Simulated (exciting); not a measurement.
# Electron–core-hole interaction in the Cl K spectrum of Li5NCl2, part 2 of 2

How far do the exchange and direct terms reshape the Cl K edge of Li5NCl2?

exciting sodium; X-ray absorption, core-level Bethe-Salpeter equation, exchange and statically screened direct term, Tamm-Dancoff, all-electron LAPW+lo LDA.

So far. Step 6 (Exchange alone): Maxima (height): 4.9 eV (0.76), 12.2 eV (0.22) and 14.3 eV (0.27). The spectrum is that of the independent-particle run within 1 %. Step 7 (Direct term alone): Maxima (height): -0.2 eV (0.98), 0.9 eV (1.00) and 14.9 eV (0.22). The spectrum is that of the singlet run within 1 %.

## Step 9: Local-field cutoff

Changed against the first singlet run: cutoff of the kernels (bohr⁻¹) from 3 to 2.

File input.xml:

```
<input>
  <title>Li5NCl2</title>
  <structure speciespath="." autormt="false" epslat="1.0e-5">
    <crystal>
      <basevect>3.4160175603 1.9722386581 17.9222318597</basevect>
      <basevect>-3.4160175603 1.9722386581 17.9222318597</basevect>
      <basevect>0.0000000000 -3.9444773161 17.9222318597</basevect>
    </crystal>
    <species speciesfile="Cl.xml" rmt="2.300">
      <atom coord="0.7817746800 0.7817746800 0.7817746800"/>
      <atom coord="0.2182253200 0.2182253200 0.2182253200"/>
    </species>
    <species speciesfile="N.xml" rmt="1.610">
      <atom coord="0.0000000000 0.0000000000 0.0000000000"/>
    </species>
    <species speciesfile="Li.xml" rmt="1.888">
      <atom coord="0.3256157300 0.3256157300 0.3256157300"/>
      <atom coord="0.6743842700 0.6743842700 0.6743842700"/>
      <atom coord="0.0670733400 0.0670733400 0.0670733400"/>
      <atom coord="0.9329266600 0.9329266600 0.9329266600"/>
      <atom coord="0.5000000000 0.5000000000 0.5000000000"/>
    </species>
  </structure>
  <groundstate do="skip" xctype="LDA_PW" ngridk="3 3 3" rgkmax="6.5" gmaxvr="14" nempty="8" swidth="0.001" maxscl="100" epsengy="1e-5"/>
  <xs xstype="BSE" ngridk="3 3 3" ngridq="3 3 3" vkloff="0.097 0.273 0.493" rgkmax="6.5" nempty="41" gqmax="2" lmaxapwwf="5" lmaxemat="2" broad="0.01654" tevout="true">
    <energywindow intv="100.194 101.811" points="439"/>
    <screening screentype="full" nempty="68"/>
    <BSE xas="true" xasspecies="1" xasatom="1" xasedge="K" bsetype="singlet" nstlxas="1 37"/>
    <qpointset>
      <qpoint>0 0 0</qpoint>
    </qpointset>
    <plan>
      <doonly task="xsgeneigvec"/>
      <doonly task="screen"/>
      <doonly task="scrcoulint"/>
      <doonly task="exccoulint"/>
    </plan>
  </xs>
</input>
```

Run with:

```bash
> OMP_NUM_THREADS=1 mpirun -n 4 exciting
```

Numbers of over 12 decimals in the logs are rounded to 6 here.

The program printed:

```text
| EXCITING SODIUM started for task xsgeneigvec ( 301)                          =
One-shot GS runs for BSE calculations
One-shot GS runs for k+qmt/2 grids
Info(xsgeneigvec): Generating eigenvectors for Q-point      1
Info(xsgeneigvec): Generation of eigenvectors finished
| EXCITING SODIUM started for task screen ( 430)                               =
Info(screenlauncher): Calculating screening for unshifted q-grid.
Info(screenlauncher): Number of q points:       6
Info(screenlauncher): lowest (partially)  unoccupied state:     18
Info(screenlauncher): highest (partially) occupied state  :     17
Info(screenlauncher): number of occupied states considered:   17
Info(screenlauncher): number of unoccupied states considered:   69
Info(screenlauncher): Starting loop over q-points
Info(screenlauncher): Screening for unshifted q-grid finished
Info(screenlauncher): Screening finished
| EXCITING SODIUM started for task scrcoulint ( 440)                           =
Info(scrcoulintlauncher): Setting up screened Coulomb interaction matrix W.
Info(scrcoulintlauncher): Using momentum transfer vectors from list :   1 to  1
Info(scrcoulintlauncher): Calculating screened Coulomb interaction matrix W
Info(scrcoulintlauncher): Momentum transfer list index: iqmt=  1
Info(scrcoulintlauncher): Momentum transfer: vqmtl=   0.000   0.000   0.000
Info(scrcoulintlauncher): Calculating RR block of W
Info(scrcoulint): Inspecting occupations...
Info(setranges_modxs): Number of non-reduced k-points:       27
Info(setranges_modxs): Number of states considered:       59
Info(setranges_modxs): Number of (partially) occupied states:       10
Info(setranges_modxs): Highest (partially) occupied states:       17
Info(setranges_modxs): Number of (partially) unoccupied states:       42
Info(setranges_modxs): Lowest (partially) unoccupied states:       18
Info(scrcoulint): Selecting transitions...
Info(select_transitions): Inspecting transitions in the  band interval:
  lowest occupied state:   1
  highest occupied state:   2
  lowest unoccupied state:  18
  highest unoccupied state:  54
  Opening gap with a scissor of:      0.000/H      0.000/eV
Info(select_transitions): Number of participating transitions:    1998
Info(scrcoulint): Size of file SCCLI will be about     0.030844 GB
Info(scrcoulint): Using q-grid
Info(scrcoulint): Number of reduced q-points:      6
Info(scrcoulint): Number of non-reduced q-points:     27
Abort is in progress...hit ctrl-c again to forcibly terminate
```

The job ended after 34 min (4 MPI ranks of Intel Xeon at 2.70GHz, shared host).

The run was cut off at its time limit.

## Step 10: Ground state with other settings

In this try the input is made faulty on purpose, to show what that does.

Edit input.xml of step 9 so:

```diff
@@ -23,17 +23,3 @@
   </structure>
-  <groundstate do="skip" xctype="LDA_PW" ngridk="3 3 3" rgkmax="6.5" gmaxvr="14" nempty="8" swidth="0.001" maxscl="100" epsengy="1e-5"/>
-  <xs xstype="BSE" ngridk="3 3 3" ngridq="3 3 3" vkloff="0.097 0.273 0.493" rgkmax="6.5" nempty="41" gqmax="2" lmaxapwwf="5" lmaxemat="2" broad="0.01654" tevout="true">
-    <energywindow intv="100.194 101.811" points="439"/>
-    <screening screentype="full" nempty="68"/>
-    <BSE xas="true" xasspecies="1" xasatom="1" xasedge="K" bsetype="singlet" nstlxas="1 37"/>
-    <qpointset>
-      <qpoint>0 0 0</qpoint>
-    </qpointset>
-    <plan>
-      <doonly task="xsgeneigvec"/>
-      <doonly task="screen"/>
-      <doonly task="scrcoulint"/>
-      <doonly task="exccoulint"/>
-    </plan>
-  </xs>
+  <groundstate do="fromscratch" xctype="LDA_PW" ngridk="3 3 3" rgkmax="3.5" gmaxvr="14" nempty="8" swidth="0.001" maxscl="100" epsengy="1e-5"/>
 </input>
```

File SPECIES.xml, added lines:

```
<lo l="L">  <!-- L = 0, 1, 2 -->
  <wf matchingOrder="0" trialEnergy="0.1500" searchE="false"/>
  <wf matchingOrder="1" trialEnergy="0.1500" searchE="false"/>
  <wf matchingOrder="0" trialEnergy="0.9000" searchE="false"/>
</lo>
```

Run with:

```bash
> OMP_NUM_THREADS=1 mpirun -n 4 exciting
```

The program printed:

```text
EXCITING SODIUM started
********************************************************************************
* Ground-state run starting from atomic densities                              *
********************************************************************************
+ Starting initialization                                                      +
[... lattice and species ...]
 Spin treatment                             :    spin-unpolarised
 Number of Bravais lattice symmetries       :      12
[...]
+ Self-consistent loop stopped                                                 +
 STATE.OUT is written
********************************************************************************
* Groundstate module stopped                                                   *
********************************************************************************
 Total time spent (seconds)                 :        54.85
- CAUTION! Warnings have been written in file WARNING.OUT !                    -
| EXCITING SODIUM stopped                                                      =
[key lines of the parts left out:]
Total energy                               :     -1011.94026114
Fermi energy                               :         0.12078032
```

Elapsed: 57 s, on 4 MPI ranks.

Against the second ground state the total energy moves by 865 meV an atom and the gap by 0.01 eV.

## Step 11: Another input

In this try the input is made faulty on purpose, to show what that does.

Edit input.xml of step 10 so:

```diff
@@ -23,3 +23,20 @@
   </structure>
-  <groundstate do="fromscratch" xctype="LDA_PW" ngridk="3 3 3" rgkmax="3.5" gmaxvr="14" nempty="8" swidth="0.001" maxscl="100" epsengy="1e-5"/>
+  <groundstate do="skip" xctype="LDA_PW" ngridk="3 3 3" rgkmax="3.5" gmaxvr="14" nempty="8" swidth="0.001" maxscl="100" epsengy="1e-5"/>
+  <xs xstype="BSE" ngridk="3 3 3" ngridq="3 3 3" vkloff="0.097 0.273 0.493" rgkmax="3.5" nempty="41" gqmax="3" lmaxapwwf="5" lmaxemat="2" broad="0.01654" tevout="true">
+    <energywindow intv="100.205 101.822" points="439"/>
+    <screening screentype="full" nempty="68"/>
+    <BSE xas="true" xasspecies="1" xasatom="1" xasedge="K" bsetype="singlet" nstlxas="1 37"/>
+    <qpointset>
+      <qpoint>0 0 0</qpoint>
+    </qpointset>
+    <plan>
+      <doonly task="xsgeneigvec"/>
+      <doonly task="writepmatxs"/>
+      <doonly task="scrgeneigvec"/>
+      <doonly task="scrwritepmat"/>
+      <doonly task="screen"/>
+      <doonly task="scrcoulint"/>
+      <doonly task="exccoulint"/>
+    </plan>
+  </xs>
 </input>
```

Run with:

```bash
> OMP_NUM_THREADS=1 mpirun -n 4 exciting
```

The program printed:

```text
| EXCITING SODIUM started for task xsgeneigvec ( 301)                          =
One-shot GS runs for BSE calculations
One-shot GS runs for k+qmt/2 grids
Info(xsgeneigvec): Generating eigenvectors for Q-point      1
Info(xsgeneigvec): Generation of eigenvectors finished
| EXCITING SODIUM started for task writepmatxs ( 320)                          =
Info(writepmatxs): Momentum matrix elements finished
| EXCITING SODIUM started for task scrgeneigvec ( 401)                         =
One-shot GS runs for BSE calculations
One-shot GS runs for k+qmt/2 grids
Info(xsgeneigvec): Generating eigenvectors for Q-point      1
Using screening GS parameters.
Info(xsgeneigvec): Generation of eigenvectors finished
| EXCITING SODIUM started for task scrwritepmat ( 420)                         =
Info(writepmatxs): Momentum matrix elements finished
Info(scrwritepmat): Momentum matrix elements for screening finished
| EXCITING SODIUM started for task screen ( 430)                               =
Info(screenlauncher): Calculating screening for unshifted q-grid.
Info(screenlauncher): Number of q points:       6
Info(screenlauncher): lowest (partially)  unoccupied state:     18
Info(screenlauncher): highest (partially) occupied state  :     17
Info(screenlauncher): number of occupied states considered:   17
Info(screenlauncher): number of unoccupied states considered:   69
Info(screenlauncher): Starting loop over q-points
Info(screenlauncher): Screening for unshifted q-grid finished
Info(screenlauncher): Screening finished
| EXCITING SODIUM started for task scrcoulint ( 440)                           =
Info(scrcoulintlauncher): Setting up screened Coulomb interaction matrix W.
Info(scrcoulintlauncher): Using momentum transfer vectors from list :   1 to  1
Info(scrcoulintlauncher): Calculating screened Coulomb interaction matrix W
Info(scrcoulintlauncher): Momentum transfer list index: iqmt=  1
Info(scrcoulintlauncher): Momentum transfer: vqmtl=   0.000   0.000   0.000
Info(scrcoulintlauncher): Calculating RR block of W
Info(scrcoulint): Inspecting occupations...
Info(setranges_modxs): Number of non-reduced k-points:       27
Info(setranges_modxs): Number of states considered:       59
Info(setranges_modxs): Number of (partially) occupied states:       10
Info(setranges_modxs): Highest (partially) occupied states:       17
Info(setranges_modxs): Number of (partially) unoccupied states:       42
Info(setranges_modxs): Lowest (partially) unoccupied states:       18
Info(scrcoulint): Selecting transitions...
Info(select_transitions): Inspecting transitions in the  band interval:
  lowest occupied state:   1
  highest occupied state:   2
  lowest unoccupied state:  18
  highest unoccupied state:  54
  Opening gap with a scissor of:      0.000/H      0.000/eV
Info(select_transitions): Number of participating transitions:    1998
Info(scrcoulint): Size of file SCCLI will be about     0.030844 GB
Info(scrcoulint): Using q-grid
Info(scrcoulint): Number of reduced q-points:      6
Info(scrcoulint): Number of non-reduced q-points:     27
Info(scrcoulint): Calculating W(G1,G2,qr) fourier coefficients
Info(scrcoulint): Calculating W matrix elements
Info(scrcoulintlauncher): Screened coulomb interaction finished for iqmt=   1
| EXCITING SODIUM started for task exccoulint ( 441)                           =
Info(exccoulintlauncher): Setting up exchange interaction matrix V.
Info(exccoulintlauncher): Using momentum transfer vectors from list :   1 to  1
Info(exccoulintlauncher):Calculating exchange interaction matrix V
Info(exccoulintlauncher): Momentum transfer list index: iqmt=  1
Info(exccoulintlauncher): Momentum transfer: vqmtl=   0.000   0.000   0.000
Info(exccoulintlauncher): Calculating RR block of V
Info(exccoulint): Inspecting occupations...
Info(setranges_modxs): Number of non-reduced k-points:       27
Info(setranges_modxs): Number of states considered:       59
Info(setranges_modxs): Number of (partially) occupied states:       10
Info(setranges_modxs): Highest (partially) occupied states:       17
Info(setranges_modxs): Number of (partially) unoccupied states:       42
Info(setranges_modxs): Lowest (partially) unoccupied states:       18
Info(exccoulint): Selecting transitions...
Info(select_transitions): Inspecting transitions in the  band interval:
  lowest occupied state:   1
  highest occupied state:   2
  lowest unoccupied state:  18
  highest unoccupied state:  54
  Opening gap with a scissor of:      0.000/H      0.000/eV
Info(select_transitions): Number of participating transitions:    1998
Info(exccoulint): Size of file EXCLI will be about     0.030844 GB
s): input%xs%gqmax >= gkmax:    3.000000000       2.173913043    
Warning(init2offs/xs): input%xs%gqmax >= gkmax:    3.000000000       2.173913043    
Warning(init2offs/xs): input%xs%gqmax >= gkmax:    3.000000000       2.173913043    
Warning(init2offs/xs): input%xs%gqmax >= gkmax:    3.000000000       2.173913043    
Warning(init2offs/xs): input%xs%gqmax >= gkmax:    3.000000000       2.173913043    
Warning(init2offs/xs): input%xs%gqmax >= gkmax:    3.000000000       2.173913043    
Warning(init2offs/xs): input%xs%gqmax >= gkmax:    3.000000000       2.173913043    
Warning(init2/xs): input%xs%gqmax >= gkmax:    3.000000000       2.173913043    
Warning(init2/xs): input%xs%gqmax >= gkmax:    3.000000000       2.173913043    
Warning(init2/xs): input%xs%gqmax >= gkmax:    3.000000000       2.173913043    
Warning(init2/xs): input%xs%gqmax >= gkmax:    3.000000000       2.173913043
```

The job ended after 20 min (4 MPI ranks).

The run was cut off at its time limit.

What this input changed: basis cutoff rgkmax from 6.5 to 3.5.

## Step 12: The levels of theory side by side

| level | curve passes 0.15 (eV) | highest maximum (eV) | its height |
| --- | --- | --- | --- |
| IP | 0.8 | 4.9 | 0.76 |
| RPA | 0.8 | 4.9 | 0.76 |
| direct only | -1.8 | 0.9 | 1.00 |
| singlet | -1.8 | 0.9 | 1.00 |

| E (eV) | IP | RPA | direct only | singlet |
| --- | --- | --- | --- | --- |
| -5.0 | 0.01 | 0.01 | 0.02 | 0.02 |
| -4.0 | 0.01 | 0.01 | 0.03 | 0.03 |
| -3.0 | 0.01 | 0.01 | 0.05 | 0.05 |
| -2.0 | 0.02 | 0.02 | 0.12 | 0.12 |
| -1.0 | 0.03 | 0.03 | 0.42 | 0.42 |
| 0.0 | 0.06 | 0.06 | 0.94 | 0.93 |
| 1.0 | 0.18 | 0.18 | 0.99 | 0.99 |
| 2.0 | 0.25 | 0.25 | 0.82 | 0.82 |
| 3.0 | 0.38 | 0.38 | 0.56 | 0.56 |
| 4.0 | 0.64 | 0.64 | 0.35 | 0.36 |
| 5.0 | 0.75 | 0.75 | 0.27 | 0.27 |
| 6.0 | 0.55 | 0.55 | 0.23 | 0.23 |
| 7.0 | 0.49 | 0.49 | 0.18 | 0.18 |
| 8.0 | 0.40 | 0.40 | 0.14 | 0.14 |
| 9.0 | 0.29 | 0.29 | 0.13 | 0.13 |
| 10.0 | 0.22 | 0.22 | 0.15 | 0.15 |
| 11.0 | 0.21 | 0.21 | 0.15 | 0.15 |
| 12.0 | 0.21 | 0.21 | 0.16 | 0.16 |
| 13.0 | 0.21 | 0.21 | 0.20 | 0.20 |
| 14.0 | 0.26 | 0.26 | 0.20 | 0.20 |
| 15.0 | 0.26 | 0.26 | 0.22 | 0.22 |
| 16.0 | 0.30 | 0.30 | 0.16 | 0.17 |

## Step 13: What came out

```yaml
absorber_and_edge: Cl K, atom 1
surroundings: 3 Li at 2.49 Å, 3 Li at 2.55 Å and 1 Li at 3.06 Å (7-fold, site symmetry 3m)
first_bright_state: -1.73 eV from the Kohn–Sham onset, on this mesh
highest_maximum: 0.9 eV
cost_of_the_bse_run: 34 min on 4 MPI ranks of Intel Xeon at 2.70GHz, shared host; the last task ran on as many threads
```

In words: Is a core exciton bound? Yes on this mesh: the first bright state (over 5 % of the brightest) lies at -1.73 eV from the Kohn–Sham onset and at -1.82 eV from the lowest bare transition of its own mesh. Changing the half width (eV) from 0.45 to 0.11 alters the spectrum by 31 % r.m.s. Exchange alone changes the independent-particle spectrum by 0.1 % r.m.s. Leaving exchange out of the full kernel changes the spectrum by 0.2 % r.m.s. Binding energies aren't converged on 27 k points, and fine structure above the first lines is partly noise of the mesh. Exchange and the short-range direct term aren't converged in the kernel cutoff. The zero comes from the unshifted 3×3×3 ground-state mesh; it is exact only where the band minimum lies on that mesh. The Kohn–Sham onset, 2738 eV, is no photon energy: the scale needs a rigid shift. Bands and screening come from semilocal DFT, whose small gap overscreens. Vibrations and energy-dependent lifetimes are left out. The structure is a Materials Project entry, computed there, and may be a hypothetical form.

[Banner, clock and machine lines of the logs are left out without a mark of their own.]

[Logs are printed without paths, hosts, clocks, repeated set-up lines and the standing remarks that a program may print on its own settings, such as how far it seeks lower states.]

[Hosts, paths, dates, database ids (printed as entryN), source tags and the programs' standing remarks are cut or masked in the printed files.]
